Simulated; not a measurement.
# Cost against accuracy in the optics of MgH2O2 (model structure)

Settings are changed, step by step, from a base run on MgH2O2 (model structure). The structure is a model built here, which may or may not match a known phase.

Main program and level: unnamed code; DFT, PBE, plane-wave PAW, default files, scalar-relativistic, independent-particle optical response without local fields.

This is a report of a sequence of runs, with most program output left out.

## (1) The structure

The cell holds 5 atoms: 1 Mg, 2 O and 2 H. Cell: a = 3.324 Å, b = 3.324 Å, c = 31.377 Å, α = 90.0°, β = 90.0°, γ = 59.2°. All Ca replaced by Mg in a single layer of CaH2O2. Vacuum lies along c. The height across the vacuum is the one that the program set for its solve, not the one typed.

## (2) Relaxation

Spectra hang on bond lengths, so the cell is first brought to its minimum.

This step: DFT, PBE, plane-wave PAW, default files, scalar-relativistic, relaxation.

The input, input.yaml:

```yaml
crystal:
  lattice:
    - [3.32395283, 0.0, 0.0]
    - [1.70003209, 2.85631814, 0.0]
    - [0.0, 0.0, 20.14121473]
  atoms:
    - { symbol: Mg, position: [0.32933318, 0.33209018, 0.5] }
    - { symbol: O, position: [0.0, 0.0, 0.55200152] }
    - { symbol: O, position: [0.66142336, 0.66142336, 0.44799848] }
    - { symbol: H, position: [0.91172372, 0.08850572, 0.59405222] }
    - { symbol: H, position: [0.57291764, 0.74969964, 0.40594778] }
  periodic: [true, true, false]
kpoints:
  mp_grid: { grid: [9, 9, 1] }
scf:
  occupations: { method: fermi_dirac, width: 0.05 }
hamiltonian:
  xc: pbe
  pseudopotentials: { kind: paw }
output:
  forces: true
  stress: true
relax:
  f_tol: 0.02
  max_steps: 50
  cell: {}
```

Command:

```bash
> dft run input.yaml --threads 4 --pin off --max-ram 8192MiB --backend cpu --events-out ev --progress --plain --runs-dir out
```

Run time: 6.7 s. Hardware: 4 threads of AMD EPYC 9R45 (Zen 5), shared host; peak memory 0.62 GiB; 23 s of CPU time.

With the open boundary the program solves in a cell lengthened to 31.4 Å along the normal; volumes below are of that cell.

The steps of the relaxation:

```csv
step,energy less that of the first step (eV),largest force component (eV/Å),volume (Å³)
1,0.0000,4.5876,297.90
2,-0.3840,0.8691,286.56
3,-0.4319,0.8362,278.53
4,-0.4427,0.2413,278.60
5,-0.4595,0.1310,274.74
6,-0.4598,0.0051,277.31
7*,-0.4500,0.0079,277.31
8,-0.4516,0.0044,275.69
9*,-0.4504,0.0043,275.69
```

Relaxation steps marked * repeat the geometry before them on a plane-wave basis chosen anew for their cell, so energy and pressure can jump there.

Forces are held to the 2 operations that the run works with; a distortion that breaks them can't arise in this run.

```csv
cell as run,before,after,change
a (Å),3.324,3.185,-4.2 %
b (Å),3.324,3.185,-4.2 %
γ (°),59.24,60.00,+1.3 %
```

The atoms that moved most (Å, along periodic axes as changes of fractional coordinates times the final cell, across vacuum about the mean position):

```csv
atom,dx,dy,dz,length
H5,0.096,-0.138,-0.103,0.198
H4,0.070,-0.153,0.103,0.198
O2,-0.068,0.091,-0.014,0.115
O3,-0.044,0.106,0.014,0.115
Mg1,-0.054,0.095,0.000,0.109
```

Final coordinates:

```xyz
5
Lattice="3.1850 -0.0212 0.0000 1.6107 2.7478 0.0000 0.0000 0.0000 31.3773" Properties=species:S:1:pos:R:3
Mg    1.5300    1.0002   10.0706
O    -0.0685    0.0914   11.1043
O     3.1285    1.9090    9.0369
H     3.1162    0.0705   12.0681
H     3.1284    1.9095    8.0731
```

The relaxation ends with a largest force component of 0.0043 eV/Å.

## (3) Spectrum

The spectrum is a sum over vertical transitions between filled and empty bands at the fixed density, so many empty bands are needed.

This step: DFT, PBE, plane-wave PAW, default files, scalar-relativistic, independent-particle optical response without local fields.

The input, input.yaml:

```yaml
crystal:
  lattice:
    - [3.1850461998, -0.0212432131, 0.0]
    - [1.6107338602, 2.7478185895, 0.0]
    - [0.0, 0.0, 19.0]
  atoms:
    - { symbol: Mg, position: [0.2951375562, 0.3662858038, 0.5] }
    - { symbol: O, position: [-0.0381750281, 0.0329675357, 0.5544054156] }
    - { symbol: O, position: [0.6284558243, 0.6995983881, 0.4455945844] }
    - { symbol: H, position: [0.9616423071, 0.0330861194, 0.6051328591] }
    - { symbol: H, position: [0.6283372406, 0.6997810529, 0.3948671409] }
kpoints:
  mp_grid: { grid: [10, 10, 1] }
scf:
  occupations: { method: fixed }
hamiltonian:
  xc: pbe
  pseudopotentials: { kind: paw }
output:
  optics:
    e_range: [0, 10]
    de: 0.05
    sigma: 0.1
    nscf_kmesh: { grid: [15, 15, 1] }
    bands: { spectra_wanted_up_to: 10 }
```

Wall time 7.9 s (4 threads); peak memory 0.92 GiB.

Read-outs, printed or worked out from the files:

| Property | Result |
| --- | --- |
| static polarisability along x | 0.6337 Å |
| onset (0.5 % absorbance, or the direct gap if higher) | 3.362 eV |
| strongest absorbance peak | 8.615 eV |
| peak absorbance | 2.878 % |
| least direct gap on the mesh | 3.362 eV |
| bands summed | 30 |
| spectra valid up to | 14.33 eV |
| program's estimate of the k-sum error in Im epsilon | 0.15 % |
| electrons in the f-sum | 5.826 |

The absorbance of the free sheet, E ∥ x or y by photon energy; read off at these points:

```csv
photon energy (eV),"absorbance of the free sheet, E ∥ x or y (%)"
3.000,0
3.250,0.0605
3.500,0.966
3.750,0.798
4.000,0.665
4.250,0.609
4.500,0.715
4.750,0.717
5.000,0.744
5.250,0.659
5.500,0.597
5.750,0.556
6.000,0.533
6.250,0.807
6.450,1.45
6.500,1.44
6.750,1.33
7.000,1.25
7.250,1.20
7.500,1.21
7.750,1.34
8.000,1.02
8.250,0.947
8.500,2.61
8.600,2.87
8.750,2.84
9.000,2.75
9.250,2.60
9.500,2.68
9.750,2.55
10.000,2.72
```

The most distinct maxima of the absorbance of the free sheet, E ∥ x or y lie at 3.50, 6.45 and 8.60 eV, the highest at 8.6 eV. 

## (4) Uniaxial strain, x +2.0 %

How does the response follow a deformation of the cell?

input.yaml, as its differences from that of step 3:

```diff
@@ -2,4 +2,4 @@
   lattice:
-    - [3.1850461998, -0.0212432131, 0.0]
-    - [1.6107338602, 2.7478185895, 0.0]
+    - [3.2487471238, -0.0212432131, 0.0]
+    - [1.6429485374, 2.7478185895, 0.0]
     - [0.0, 0.0, 19.0]
@@ -23,3 +23,3 @@
     sigma: 0.1
-    nscf_kmesh: { grid: [15, 15, 1] }
+    nscf_kmesh: { grid: [14, 14, 1] }
     bands: { spectra_wanted_up_to: 10 }
```

Run time: 13 s. Hardware: 4 threads; peak memory 1.2 GiB; 48 s of CPU time.

Read-outs, printed or worked out from the files:

```
static polarisability along x                         : 0.6360 Å
onset (0.5 % absorbance, or the direct gap if higher) : 3.414 eV
strongest absorbance peak                             : 8.622 eV
peak absorbance                                       : 3.068 %
least direct gap on the mesh                          : 3.377 eV
spectra valid up to                                   : 14.19 eV
program's estimate of the k-sum error in Im epsilon   : 0.13 %
electrons in the f-sum                                : 5.799
```

The atoms keep their fractional positions in the strained cell; they aren't relaxed.

The static polarisability goes from 0.634 to 0.636 Å, the least direct gap goes from 3.36 to 3.38 eV, the onset goes from 3.36 to 3.41 eV and the strongest peak stays at 8.62 eV, at 1.6 times the base run's time.

## (5) Results

| Quantity | Value |
| --- | --- |
| static polarisability along x | 0.634 Å |
| onset (0.5 % absorbance, or the direct gap if higher) | 3.36 eV |
| strongest absorbance peak | 8.62 eV |
| peak absorbance | 2.88 % |

What this shows: The static polarisability changes by under 1 % in “uniaxial strain, x +2.0 %”. In the base run the highest peak of the absorbance is 2.9 % of normally incident light, at 8.62 eV (E ∥ x, up to 10 eV). Excitons and phonon-assisted transitions are missing, and so are local fields; PBE gaps are as a rule too small, which pulls the onset down and the polarisability up. In the base run ε includes the program's bounded estimate of what the bands above those summed add. In the base run the cell is 19.0 Å high, and the in-plane polarisability is (ε − 1) times that height over 4π; a run in another cell uses its own height.

[Logs are printed without paths, hosts, clocks, repeated set-up lines and the standing remarks that a program may print on its own settings, such as how far it seeks lower states.]

[Hosts, paths, dates, database ids (printed as entryN), source tags and the programs' standing remarks are cut or masked in the printed files.]
